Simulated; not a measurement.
**KCrO2: which magnetic order is lowest**

A self-consistent run ends on one state, which hangs on the start. Several orders of KCrO2 are therefore started and their energies compared.

Main program and level: unnamed code; PBE with U = 2.1 eV on Cr d; plane-wave spin-polarised DFT, collinear, default PAW files, self-consistent single point.

## 1. The starting structure

It takes space group P6_3/mmc (No. 194, hexagonal). The conventional cell has a = 3.060 Å, b = 3.060 Å, c = 11.863 Å, α = 90.00°, β = 90.00°, γ = 120.00°. K has 6 O at 2.64 Å nearest. Cr has 6 O at 2.04 Å nearest. Nearest to O lie 3 Cr at 2.04 Å and 3 K at 2.64 Å. Farther neighbours and most contacts between anions are not listed.

Coordinates:

```cif
data_structure
_symmetry_space_group_name_H-M 'P 1'
_symmetry_Int_Tables_number 1
_cell_length_a 3.0602
_cell_length_b 3.0602
_cell_length_c 11.8626
_cell_angle_alpha 90.000
_cell_angle_beta 90.000
_cell_angle_gamma 120.000
_cell_volume 96.20
loop_
_atom_site_label
_atom_site_type_symbol
_atom_site_fract_x
_atom_site_fract_y
_atom_site_fract_z
_atom_site_occupancy
K1 K 0.33333 0.66667 0.25000 1
K2 K 0.66667 0.33333 0.75000 1
Cr3 Cr 0.00000 0.00000 0.50000 1
Cr4 Cr 0.00000 0.00000 0.00000 1
O5 O 0.33333 0.66667 0.91480 1
O6 O 0.66667 0.33333 0.08520 1
O7 O 0.66667 0.33333 0.41480 1
O8 O 0.33333 0.66667 0.58520 1
```

## 2. Run 1 (ferro ++)

A self-consistent run from these starting moments shows which magnetic state they lead to.

All moments start parallel, the simplest order.

input.yaml reads:

```yaml
crystal:
  lattice:
    - [3.0601544397, 0.0, 0.0]
    - [-1.5300772198, 2.6501714843, 0.0]
    - [0.0, 0.0, 11.86256845]
  atoms:
    - { symbol: K, position: [0.33333333, 0.66666667, 0.25] }
    - { symbol: K, position: [0.66666667, 0.33333333, 0.75] }
    - { symbol: Cr, position: [0.0, 0.0, 0.5], spin: 3.0 }
    - { symbol: Cr, position: [0.0, 0.0, 0.0], spin: 3.0 }
    - { symbol: O, position: [0.33333333, 0.66666667, 0.91480336] }
    - { symbol: O, position: [0.66666667, 0.33333333, 0.08519664] }
    - { symbol: O, position: [0.66666667, 0.33333333, 0.41480336] }
    - { symbol: O, position: [0.33333333, 0.66666667, 0.58519664] }
magnetization:
  spin_polarized: true
kpoints:
  mp_grid: { grid: [8, 8, 2] }
hamiltonian:
  xc: pbe
  hubbard:
    sites: [{ species: Cr, l: d, u_eff: 2.1 }]
    projectors: ortho-atomic
scf:
  occupations: { method: fermi_dirac, width: 0.1 }
checkpoint:
  write: ground.run
  compress: false
  write_wavefunctions: false
  write_every: 100000
```

Command:

```
> dft run input.yaml --threads 4 --pin off --max-ram 8192MiB --backend cpu --events-out ev --progress --plain --runs-dir out
```

Numbers of over 12 decimals in the logs are rounded to 6 here.

The program printed:

```text
Engine: dft, aarch64-unknown-linux-gnu
Pseudopotentials: kind: paw
Pseudopotential: K, paw, valence charge 9, recommended cutoff 420 eV (normal), K.paw
Pseudopotential: Cr, paw, valence charge 14, recommended cutoff 420 eV (normal), Cr.paw
Pseudopotential: O, paw, valence charge 6, recommended cutoff 420 eV (normal), O.paw
Functional definition: PBE
  parameter kappa = 0.804
  parameter beta = 0.066725
  exchange = pbe_x(kappa = kappa, mu = beta*pi^2/3)
  correlation = pbe_c(beta = beta)
Crystal: 8 atoms, lattice volume = 96.205 Å³
Basis set: ecut = 420 eV, 1863 PW (Γ)
Bands: 46, of which v1, the nominal top of the filled ones, is band 35 counted from 1 (34 counted from 0)
Symmetry: 24 space group operations
Space group: P63/mmc (ITA 194), of the structure as read, at distance tolerance 4.6e-5 Å
Magnetic group: BNS 194.263 (UNI 1493), of the structure as read, at distance tolerance 4.6e-5 Å
k-points: 20 of 128
Non-local potential: K, projectors of the file, l = 0: 3, l = 1: 2, l = 2: 2
Non-local potential: Cr, projectors of the file, l = 0: 3, l = 1: 2, l = 2: 3, l = 3: 1
Non-local potential: O, projectors of the file, l = 0: 2, l = 1: 2, l = 2: 1
PAW form: soft (Blöchl's): semilocal exchange-correlation on the pseudo side does not see the compensation charge
PAW one-centre angular grid: K, 110 points (default); XC on 64 Gauss nodes
PAW one-centre angular grid: Cr, 590 points (default); XC on 64 Gauss nodes
PAW one-centre angular grid: O, 110 points (default); XC on 64 Gauss nodes
Initial density: superposition of atomic densities (chi_scale 0.1, normalization cell, long waves kept (reshape's long-wave potential 0.19 eV rms))
Starting moments: Σ|m| = 6 μB on 2 of 8 sites
Initial wavefunctions: pseudopotential atomic-orbital guess
Functional: x = pbe(κ = 0.804, μ = 0.219515), c = pbe(β = 0.066725)
SCF iter   1: F=—  HF=-12104.128990 eV  |F-HF|=—  |Δ(HF+E_count)|=         —  Δρ=1.01e-1 (↑1.01e-1 ↓4.23e-2)  dr2=4.25e1  dr2_m=1.77e0  M=4.350 μB ∫|m|=5.316 μB  β_m=0.30  ethr=3.10e-3  ⟨swp⟩=8.8  Hψ=7956  notcnv=0
preconditioner: auto → Kerker (q_TF=auto, 2.587 Å⁻¹)  [metal: Δε(μ)=0.011 eV  Ē_g=12.509 eV  σ=0.100 eV  W_gap=0.03  n_scr=26 (ndim 8)  ℏωp=26.8 eV  f_vac=0.000  D(μ)=9.76/eV (n_scr^D=124)]
spin=Collinear: Kerker preconditioning applied to the charge; magnetization (m = ρ↑ − ρ↓) channel mixes plain (no charge-response kernel on spin).
SCF iter   2: F=—  HF=-12102.680397 eV  |F-HF|=—  |Δ(HF+E_count)|=    1.45e0  Δρ=3.68e-2 (↑3.68e-2 ↓2.79e-2)  dr2=5.08e0  dr2_m=3.28e-1  M=5.986 μB ∫|m|=6.496 μB  β_m=1.00  ethr=3.10e-3  ⟨swp⟩=3.0  Hψ=4116  notcnv=0  defer=62
preconditioner: auto → Resta (q_TF=auto, 2.587 Å⁻¹)  ε∞=5.8  [insulator: Δε(μ)=0.601 eV  Ē_g=12.218 eV  σ=0.100 eV  W_gap=0.77  n_scr=26 (ndim 8)  ℏωp=26.8 eV  f_vac=0.000  D(μ)=0.14/eV (n_scr^D=0)  ε∞_Penn≈5.8]
spin=Collinear: Resta preconditioning applied to the charge; magnetization (m = ρ↑ − ρ↓) channel mixes plain (no charge-response kernel on spin).
SCF iter   3: F=—  HF=-12102.772869 eV  |F-HF|=—  |Δ(HF+E_count)|=   9.25e-2  Δρ=1.77e-2 (↑1.77e-2 ↓1.55e-2)  dr2=2.96e0  dr2_m=9.39e-3  M=5.999 μB ∫|m|=6.491 μB  β_m=0.30  ethr=3.10e-3  ⟨swp⟩=3.4  Hψ=3680  notcnv=0  defer=59
SCF iter   4: F=—  HF=-12102.569770 eV  |F-HF|=—  |Δ(HF+E_count)|=   2.03e-1  Δρ=8.96e-3 (↑8.96e-3 ↓7.96e-3)  dr2=1.00e0  dr2_m=4.97e-3  M=6.000 μB ∫|m|=6.466 μB  β_m=1.00  ethr=3.10e-3  ⟨swp⟩=3.3  Hψ=3039  notcnv=0  defer=60
SCF iter   5: F=—  HF=-12102.476204 eV  |F-HF|=—  |Δ(HF+E_count)|=   9.36e-2  Δρ=5.36e-3 (↑5.36e-3 ↓5.23e-3)  dr2=1.47e-1  dr2_m=5.36e-4  M=6.000 μB ∫|m|=6.465 μB  β_m=1.00  ethr=1.43e-3  ⟨swp⟩=3.8  Hψ=3427  notcnv=0  defer=64
SCF iter   6: F=—  HF=-12102.532944 eV  |F-HF|=—  |Δ(HF+E_count)|=   5.67e-2  Δρ=2.54e-3 (↑2.54e-3 ↓2.13e-3)  dr2=1.79e-2  dr2_m=2.30e-4  M=6.000 μB ∫|m|=6.436 μB  β_m=0.30  ethr=2.11e-4  ⟨swp⟩=2.8  Hψ=3156  notcnv=0  defer=58
SCF iter   7: F=—  HF=-12102.570969 eV  |F-HF|=—  |Δ(HF+E_count)|=   3.80e-2  Δρ=1.77e-3 (↑1.77e-3 ↓1.35e-3)  dr2=4.98e-3  dr2_m=4.14e-4  M=6.000 μB ∫|m|=6.415 μB  β_m=0.30  ethr=2.56e-5  ⟨swp⟩=2.1  Hψ=2470  notcnv=0  defer=58
Mixer restart at iter 7: flushing history
spin-set hold released at iteration 7 (site moments contracting): the magnetisation degrees of freedom join the quasi-Newton model from the next iteration; the mixer history was flushed
SCF iter   8: F=—  HF=-12102.592776 eV  |F-HF|=—  |Δ(HF+E_count)|=   2.18e-2  Δρ=1.59e-3 (↑1.59e-3 ↓1.03e-3)  dr2=2.50e-3  dr2_m=6.67e-4  M=6.000 μB ∫|m|=6.393 μB  β_m=0.65  ethr=7.11e-6  ⟨swp⟩=1.4  Hψ=2109  notcnv=0  defer=58
SCF iter   9: F=—  HF=-12102.619241 eV  |F-HF|=—  |Δ(HF+E_count)|=   2.65e-2  Δρ=1.06e-3 (↑3.76e-4 ↓1.06e-3)  dr2=7.51e-4  dr2_m=3.60e-4  M=6.000 μB ∫|m|=6.329 μB  β_m=0.70  ethr=3.57e-6  ⟨swp⟩=2.1  Hψ=3353  notcnv=0  defer=58
SCF iter  10: F=—  HF=-12102.619627 eV  |F-HF|=—  |Δ(HF+E_count)|=   3.86e-4  Δρ=1.07e-3 (↑1.07e-3 ↓1.34e-4)  dr2=1.20e-3  dr2_m=2.48e-4  M=6.000 μB ∫|m|=6.314 μB  β_m=0.69  ethr=1.07e-6  ⟨swp⟩=2.0  Hψ=3277  notcnv=0  defer=54
SCF iter  11: F=—  HF=-12102.619582 eV  |F-HF|=—  |Δ(HF+E_count)|=   4.48e-5  Δρ=2.18e-4 (↑4.57e-5 ↓2.18e-4)  dr2=4.20e-5  dr2_m=1.27e-5  M=6.000 μB ∫|m|=6.304 μB  β_m=0.74  ethr=1.07e-6  ⟨swp⟩=2.1  Hψ=2656  notcnv=0  defer=53
SCF iter  12: F=—  HF=-12102.619589 eV  |F-HF|=—  |Δ(HF+E_count)|=   6.98e-6  Δρ=5.55e-5 (↑5.55e-5 ↓4.32e-5)  dr2=7.20e-6  dr2_m=5.34e-7  M=6.000 μB ∫|m|=6.301 μB  β_m=0.83  ethr=6.00e-8  ⟨swp⟩=1.9  Hψ=2565  notcnv=0  defer=53
SCF iter  13: F=—  HF=-12102.619589 eV  |F-HF|=—  |Δ(HF+E_count)|=   6.65e-7  Δρ=6.41e-6 (↑6.16e-6 ↓6.41e-6)  dr2=1.74e-7  dr2_m=6.50e-9  M=6.000 μB ∫|m|=6.300 μB  β_m=0.92  ethr=1.03e-8  ⟨swp⟩=2.5  Hψ=2809  notcnv=0  defer=53
SCF iter  14: F=-12102.619589 eV  HF=-12102.619589 eV  |F-HF|=1.82e-8  |Δ(HF+E_count)|=   4.76e-8  Δρ=4.04e-6 (↑2.82e-6 ↓4.04e-6)  dr2=5.06e-8  dr2_m=1.46e-9  M=6.000 μB ∫|m|=6.300 μB  ethr=1.43e-10  ⟨swp⟩=2.1  Hψ=3400  notcnv=0
SCF 1 converged in 14 iterations: F = -12102.619589 eV  dr2 = 5.06e-8
  greatest PAW one-centre occupation: 1.000 electrons in one spin orbital (limit 2), on the Cr atom at site 3 (counted from 0), in its partial waves of l = 0
SCF converged after 14 iterations
Magnetization: 6.0000 μB (38.0000 up, 32.0000 down)
Absolute magnetization: 6.3027 μB (∫|ρ↑−ρ↓|, with the PAW one-centre terms)
Spin contamination: 0.0572 ħ² per cell (⟨S²⟩ above its minimum at these occupations)
Per-site moments (μB) at R_I (Å): [(0.00152417, 1.086959), (0.00152417, 1.086959), (2.495237, 0.839610), (2.495237, 0.839610), (-0.016617, 0.839610), (-0.016617, 0.839610), (-0.016617, 0.839610), (-0.016617, 0.839610)]
Free energy (F): -12102.619589 eV
Harris-Foulkes:  -12102.619589 eV  (|F-HF|=1.82e-8)
Internal energy: -12102.619586 eV  (E = F + TS)
E sigma→0 (E₀):  -12102.619587 eV
Entropy (-TS):   -0.000003 eV (-0.000 meV/atom)
Fermi energy:    11.740877 eV
--- Per-component energies (eV) ---
  E_band       = -570.755331
  E_kinetic    = 1895.471667
  E_local      = -6070.926618  (includes V_loc(G=0)·N_el)
  E_nonlocal   = 378.607450
  E_hartree    = 2486.946041
  E_xc         = -846.663791
  E_vxc        = -1065.186987  (∫ρ·V_xc dr)
  E_hubbard    = 2.275211  (on-site DFT+U / exact-exchange correction)
  E_vhub       = -4.638973  (the Hubbard potential's part of the band-sum identity)
  E_paw        = -4587.083497  (= ΣΔE_a)
  E_vpaw       = -677.991991  (= ΣTr[D̂ρ^β])
  E_aug_tail   = 0.010054  (compensation charges beyond the density's cutoff)
  E_ewald      = -5361.256104
  E_smearing   = -0.000003  (= −TS)
  E_closure    = 0.000000  (closes the sum)
  Σ components = -12102.619589   (vs F -12102.619589, Δ=0.00e0)
Occupation matrices written to <dir>
```

The job ended after 4.3 s (4 threads of Arm Neoverse V1, shared host; peak memory 0.52 GiB).

Reading the cycles: dr2 is the Hartree energy of the density residual (eV), the measure of convergence; HF is the Harris–Foulkes estimate of the energy, which meets the free energy F at convergence.

Site moment by atom:

| atom | site moment (μB) |
| --- | --- |
| K1 | 0.00 |
| K2 | 0.00 |
| Cr3 | 2.50 |
| Cr4 | 2.50 |
| O5 | -0.02 |
| O6 | -0.02 |
| O7 | -0.02 |
| O8 | -0.02 |

The run ends ferromagnetic, with moments up to 2.50 μB.

## 3. Start 2: antiferro q=(0,1/2,0) +−+−

Wavevectors q are in fractions of the reciprocal vectors of the first cell as typed.

Opposed moments come next; the k mesh has the same density, so that energies compare.

To compare like with like, the orbital state of the lowest run so far is carried over.

This order needs a doubled cell of 16 atoms.

input.yaml reads:

```yaml
crystal:
  lattice:
    - [3.0601544397, 0.0, 0.0]
    - [-3.0601544396, 5.3003429686, 0.0]
    - [0.0, 0.0, 11.86256845]
  atoms:
    - { symbol: K, position: [0.33333333, 0.333333335, 0.25] }
    - { symbol: K, position: [0.33333333, 0.833333335, 0.25] }
    - { symbol: K, position: [0.66666667, 0.166666665, 0.75] }
    - { symbol: K, position: [0.66666667, 0.666666665, 0.75] }
    - { symbol: Cr, position: [0.0, 0.0, 0.5], spin: 3.0 }
    - { symbol: Cr, position: [0.0, 0.5, 0.5], spin: -3.0 }
    - { symbol: Cr, position: [0.0, 0.0, 0.0], spin: 3.0 }
    - { symbol: Cr, position: [0.0, 0.5, 0.0], spin: -3.0 }
    - { symbol: O, position: [0.33333333, 0.333333335, 0.91480336] }
    - { symbol: O, position: [0.33333333, 0.833333335, 0.91480336] }
    - { symbol: O, position: [0.66666667, 0.166666665, 0.08519664] }
    - { symbol: O, position: [0.66666667, 0.666666665, 0.08519664] }
    - { symbol: O, position: [0.66666667, 0.166666665, 0.41480336] }
    - { symbol: O, position: [0.66666667, 0.666666665, 0.41480336] }
    - { symbol: O, position: [0.33333333, 0.333333335, 0.58519664] }
    - { symbol: O, position: [0.33333333, 0.833333335, 0.58519664] }
magnetization:
  spin_polarized: true
kpoints:
  mp_grid: { grid: [8, 4, 2] }
hamiltonian:
  xc: pbe
  hubbard:
    occupation_matrices:
      a2_more:
        matrix:
          - [0.9874, 0.0, 0.0, 0.0, 0.0]
          - [0.0, 0.6027, 0.0, 0.0, -0.316]
          - [0.0, 0.0, 0.6027, -0.316, 0.0]
          - [0.0, 0.0, -0.316, 0.7276, 0.0]
          - [0.0, -0.316, 0.0, 0.0, 0.7276]
      a2_less:
        matrix:
          - [0.0832, 0.0, 0.0, 0.0, 0.0]
          - [0.0, 0.1718, 0.0, 0.0, 0.0734]
          - [0.0, 0.0, 0.1718, 0.0734, 0.0]
          - [0.0, 0.0, 0.0734, 0.1506, 0.0]
          - [0.0, 0.0734, 0.0, 0.0, 0.1506]
      a3_more:
        matrix:
          - [0.9874, 0.0, 0.0, 0.0, 0.0]
          - [0.0, 0.6027, 0.0, 0.0, 0.316]
          - [0.0, 0.0, 0.6027, 0.316, 0.0]
          - [0.0, 0.0, 0.316, 0.7276, 0.0]
          - [0.0, 0.316, 0.0, 0.0, 0.7276]
      a3_less:
        matrix:
          - [0.0832, 0.0, 0.0, 0.0, 0.0]
          - [0.0, 0.1718, 0.0, 0.0, -0.0734]
          - [0.0, 0.0, 0.1718, -0.0734, 0.0]
          - [0.0, 0.0, -0.0734, 0.1506, 0.0]
          - [0.0, -0.0734, 0.0, 0.0, 0.1506]
    sites:
      - { site: 4, l: d, u_eff: 2.1, starting_ns: [{ spin: up, occupation_matrix: a2_more }, { spin: down, occupation_matrix: a2_less }] }
      - { site: 5, l: d, u_eff: 2.1, starting_ns: [{ spin: up, occupation_matrix: a2_less }, { spin: down, occupation_matrix: a2_more }] }
      - { site: 6, l: d, u_eff: 2.1, starting_ns: [{ spin: up, occupation_matrix: a3_more }, { spin: down, occupation_matrix: a3_less }] }
      - { site: 7, l: d, u_eff: 2.1, starting_ns: [{ spin: up, occupation_matrix: a3_less }, { spin: down, occupation_matrix: a3_more }] }
    projectors: ortho-atomic
scf:
  occupations: { method: fermi_dirac, width: 0.1 }
  lower_state_search: "off"
checkpoint:
  write: ground.run
  compress: false
  write_wavefunctions: false
  write_every: 100000
output:
  write_density: true
  write_potential: true
  elf: true
  volumetric_format: npy
```

The program printed:

```text
[...]
Crystal: 16 atoms, lattice volume = 192.409 Å³
Basis set: ecut = 420 eV, 3757 PW (Γ)
Bands: 92, of which v1, the nominal top of the filled ones, is band 70 counted from 1 (69 counted from 0)
Symmetry: 8 space group operations
[...]
k-points: 26 of 64
[...]
Starting moments: Σ|m| = 12 μB on 4 of 16 sites
Starting magnetic order: antiferromagnet; a translation exchanges its spin sublattices: spin-degenerate at every k-point
[...]
the translation (0, 0.5, 0) carries every atom to within crystal.symmetry.tolerance of an atom of its element with the starting moment reversed, but both spin channels are solved: the dense FFT box has an odd point count along it
SCF iter   1: F=—  HF=-24210.607170 eV  |F-HF|=—  |Δ(HF+E_count)|=         —  Δρ=6.80e-2 (↑6.80e-2 ↓6.80e-2)  dr2=5.95e1  dr2_m=2.69e0  M=-0.000 μB ∫|m|=10.694 μB  β_m=0.30  ethr=3.10e-3  ⟨swp⟩=8.4  Hψ=20865  notcnv=0  defer=59
[...]
SCF iter  15: F=-24205.239564 eV  HF=-24205.239564 eV  |F-HF|=1.60e-9  |Δ(HF+E_count)|=   2.22e-8  Δρ=9.29e-7 (↑9.29e-7 ↓3.14e-7)  dr2=2.53e-9  dr2_m=2.25e-10  M=0.000 μB ∫|m|=12.452 μB  ethr=7.14e-11  ⟨swp⟩=1.0  Hψ=11434  notcnv=0
SCF 1 converged in 15 iterations: F = -24205.239564 eV  dr2 = 2.53e-9
[...]
SCF converged after 15 iterations
Magnetization: 0.0000 μB (70.0000 up, 70.0000 down)
Absolute magnetization: 12.4851 μB (∫|ρ↑−ρ↓|, with the PAW one-centre terms)
[...]
Per-site moments (μB) at R_I (Å): [(-0.00165111, 1.086959), (0.00165102, 1.086959), (0.00165102, 1.086959), (-0.00165111, 1.086959), (2.450454, 0.839610), (-2.450452, 0.839610), (2.450454, 0.839610), (-2.450452, 0.839610), (0.00271938, 0.839610), (-0.00271965, 0.839610), (-0.00271965, 0.839610), (0.00271938, 0.839610), (-0.00271965, 0.839610), (0.00271938, 0.839610), (0.00271938, 0.839610), (-0.00271965, 0.839610)]
Free energy (F): -24205.239564 eV
[...]
Internal energy: -24205.239561 eV  (E = F + TS)
E sigma→0 (E₀):  -24205.239562 eV
Entropy (-TS):   -0.000003 eV (-0.000 meV/atom)
Fermi energy:    11.632902 eV
[...]
--- Specified on-site occupations, and those of the state reported ---
  electrons in the specified blocks: 17.5040 specified, 17.5176 found
  site 5 (l=d) ↓: largest change of an orbital's occupation 0.0239; electrons 3.6480 specified, 3.6253 found; spectral distance 0.0178
[...]
site 4 (l=d) ↑: largest change of an orbital's occupation 0.0239; electrons 3.6480 specified, 3.6253 found; spectral distance 0.0178
[...]
--- Band table (eV; the first three rows and the last of 52) ---
  k-point 0 ↑: bands = [... 66 lower, 9.2855, 9.3820, 9.8147, 9.9070, 13.3968, 13.4735, 13.4800, 13.5317, ... 18 higher]
  k-point 1 ↑: bands = [... 66 lower, 9.3419, 9.3419, 9.8704, 9.8704, 13.5027, 13.5027, 13.5074, 13.5074, ... 18 higher]
  k-point 2 ↑: bands = [... 66 lower, 9.5915, 9.5929, 10.0733, 10.1651, 13.2805, 13.3920, 13.4455, 13.6097, ... 18 higher]
  k-point 25 ↓: bands = [... 66 lower, 9.6248, 9.6248, 10.2281, 10.2281, 13.4220, 13.4220, 13.4368, 13.4368, ... 18 higher]
Occupation matrices written to <dir>
```

It took 27 s on 4 threads; peak memory 1.3 GiB; 1.7 min of CPU time.

Site moment by atom:

| atom | site moment (μB) |
| --- | --- |
| K1 | 0.00 |
| K2 | 0.00 |
| K3 | 0.00 |
| K4 | 0.00 |
| Cr5 | 2.45 |
| Cr6 | -2.45 |
| Cr7 | 2.45 |
| Cr8 | -2.45 |
| O9 | 0.00 |
| O10 | 0.00 |
| O11 | 0.00 |
| O12 | 0.00 |
| O13 | 0.00 |
| O14 | 0.00 |
| O15 | 0.00 |
| O16 | 0.00 |

The run ends antiferromagnetic, with moments up to 2.45 μB.

## 4. Order 3, typed as antiferro +−

The density is converged from the given moments; the state reached depends on that start.

The shells start from the occupation matrices of the lowest run so far, in the hope that the orders share one orbital state.

input.yaml reads:

```yaml
crystal:
  lattice:
    - [3.0601544397, 0.0, 0.0]
    - [-1.5300772198, 2.6501714843, 0.0]
    - [0.0, 0.0, 11.86256845]
  atoms:
    - { symbol: K, position: [0.33333333, 0.66666667, 0.25] }
    - { symbol: K, position: [0.66666667, 0.33333333, 0.75] }
    - { symbol: Cr, position: [0.0, 0.0, 0.5], spin: 3.0 }
    - { symbol: Cr, position: [0.0, 0.0, 0.0], spin: -3.0 }
    - { symbol: O, position: [0.33333333, 0.66666667, 0.91480336] }
    - { symbol: O, position: [0.66666667, 0.33333333, 0.08519664] }
    - { symbol: O, position: [0.66666667, 0.33333333, 0.41480336] }
    - { symbol: O, position: [0.33333333, 0.66666667, 0.58519664] }
magnetization:
  spin_polarized: true
kpoints:
  mp_grid: { grid: [8, 8, 2] }
hamiltonian:
  xc: pbe
  hubbard:
    occupation_matrices:
      a2_more:
        matrix:
          - [0.986, 0.0, -0.0019, -0.0012, 0.0]
          - [0.0, 0.6029, 0.0, 0.0, -0.3256]
          - [-0.0019, 0.0, 0.6042, -0.3164, 0.0]
          - [-0.0012, 0.0, -0.3164, 0.7246, 0.0]
          - [0.0, -0.3256, 0.0, 0.0, 0.7076]
      a2_less:
        matrix:
          - [0.09, 0.0, 0.0015, -0.0018, 0.0]
          - [0.0, 0.1838, 0.0, 0.0, 0.0785]
          - [0.0015, 0.0, 0.177, 0.0741, 0.0]
          - [-0.0018, 0.0, 0.0741, 0.1513, 0.0]
          - [0.0, 0.0785, 0.0, 0.0, 0.1519]
      a3_more:
        matrix:
          - [0.986, 0.0, 0.0019, -0.0012, 0.0]
          - [0.0, 0.6029, 0.0, 0.0, 0.3256]
          - [0.0019, 0.0, 0.6042, 0.3164, 0.0]
          - [-0.0012, 0.0, 0.3164, 0.7246, 0.0]
          - [0.0, 0.3256, 0.0, 0.0, 0.7076]
      a3_less:
        matrix:
          - [0.09, 0.0, -0.0015, -0.0018, 0.0]
          - [0.0, 0.1838, 0.0, 0.0, -0.0785]
          - [-0.0015, 0.0, 0.177, -0.0741, 0.0]
          - [-0.0018, 0.0, -0.0741, 0.1513, 0.0]
          - [0.0, -0.0785, 0.0, 0.0, 0.1519]
    sites:
      - { site: 2, l: d, u_eff: 2.1, starting_ns: [{ spin: up, occupation_matrix: a2_more }, { spin: down, occupation_matrix: a2_less }] }
      - { site: 3, l: d, u_eff: 2.1, starting_ns: [{ spin: up, occupation_matrix: a3_less }, { spin: down, occupation_matrix: a3_more }] }
    projectors: ortho-atomic
scf:
  occupations: { method: fermi_dirac, width: 0.1 }
  lower_state_search: "off"
checkpoint:
  write: ground.run
  compress: false
  write_wavefunctions: false
  write_every: 100000
```

The program printed:

```text
Warning: crystal.symmetry: narrowed to the stabiliser of the occupation matrices — unitary ops 12 → 4, anti-unitary 12 → 4; lowered by the specified shells (site 2, l: d), (site 3, l: d); largest admitted image defect 1.8e-11, smallest excluded 1.3e-2 — at a splitting's scale: the group the occupation matrices' own texture admits
[...]
Crystal: 8 atoms, lattice volume = 96.205 Å³
[...]
Free energy (F): -12102.620278 eV
[...]
Internal energy: -12102.620276 eV  (E = F + TS)
E sigma→0 (E₀):  -12102.620277 eV
Entropy (-TS):   -0.000002 eV (-0.000 meV/atom)
Fermi energy:    11.749495 eV
[...]
--- Specified on-site occupations, and those of the state reported ---
  electrons in the specified blocks: 8.7586 specified, 8.7518 found
[...]
Occupation matrices written to <dir>
[key lines of the parts left out:]
SCF converged after 14 iterations
Magnetization: 0.0000 μB (35.0000 up, 35.0000 down)
```

Wall time 8.5 s (4 threads); peak memory 0.66 GiB; 33 s of CPU time.

Site moment by atom:

| atom | site moment (μB) |
| --- | --- |
| K1 | 0.00 |
| K2 | 0.00 |
| Cr3 | 2.50 |
| Cr4 | -2.50 |
| O5 | 0.02 |
| O6 | 0.02 |
| O7 | -0.02 |
| O8 | -0.02 |

The run ends antiferromagnetic, with moments up to 2.50 μB, 0.0862 meV an atom below the first run in free energy.

(Continued in part 2 of 2.)

[Logs and program files are shortened in this print: banners, set-up blocks, solver, clock and traceback lines can be left out without a mark of their own.]

[Logs are printed without paths, hosts, clocks, repeated set-up lines and the standing remarks that a program may print on its own settings, such as how far it seeks lower states.]

[Hosts, paths, dates, database ids (printed as entryN), source tags and the programs' standing remarks are cut or masked in the printed files.]

[Where a cell is said to come from a database of computed structures, the database is the Materials Project.]
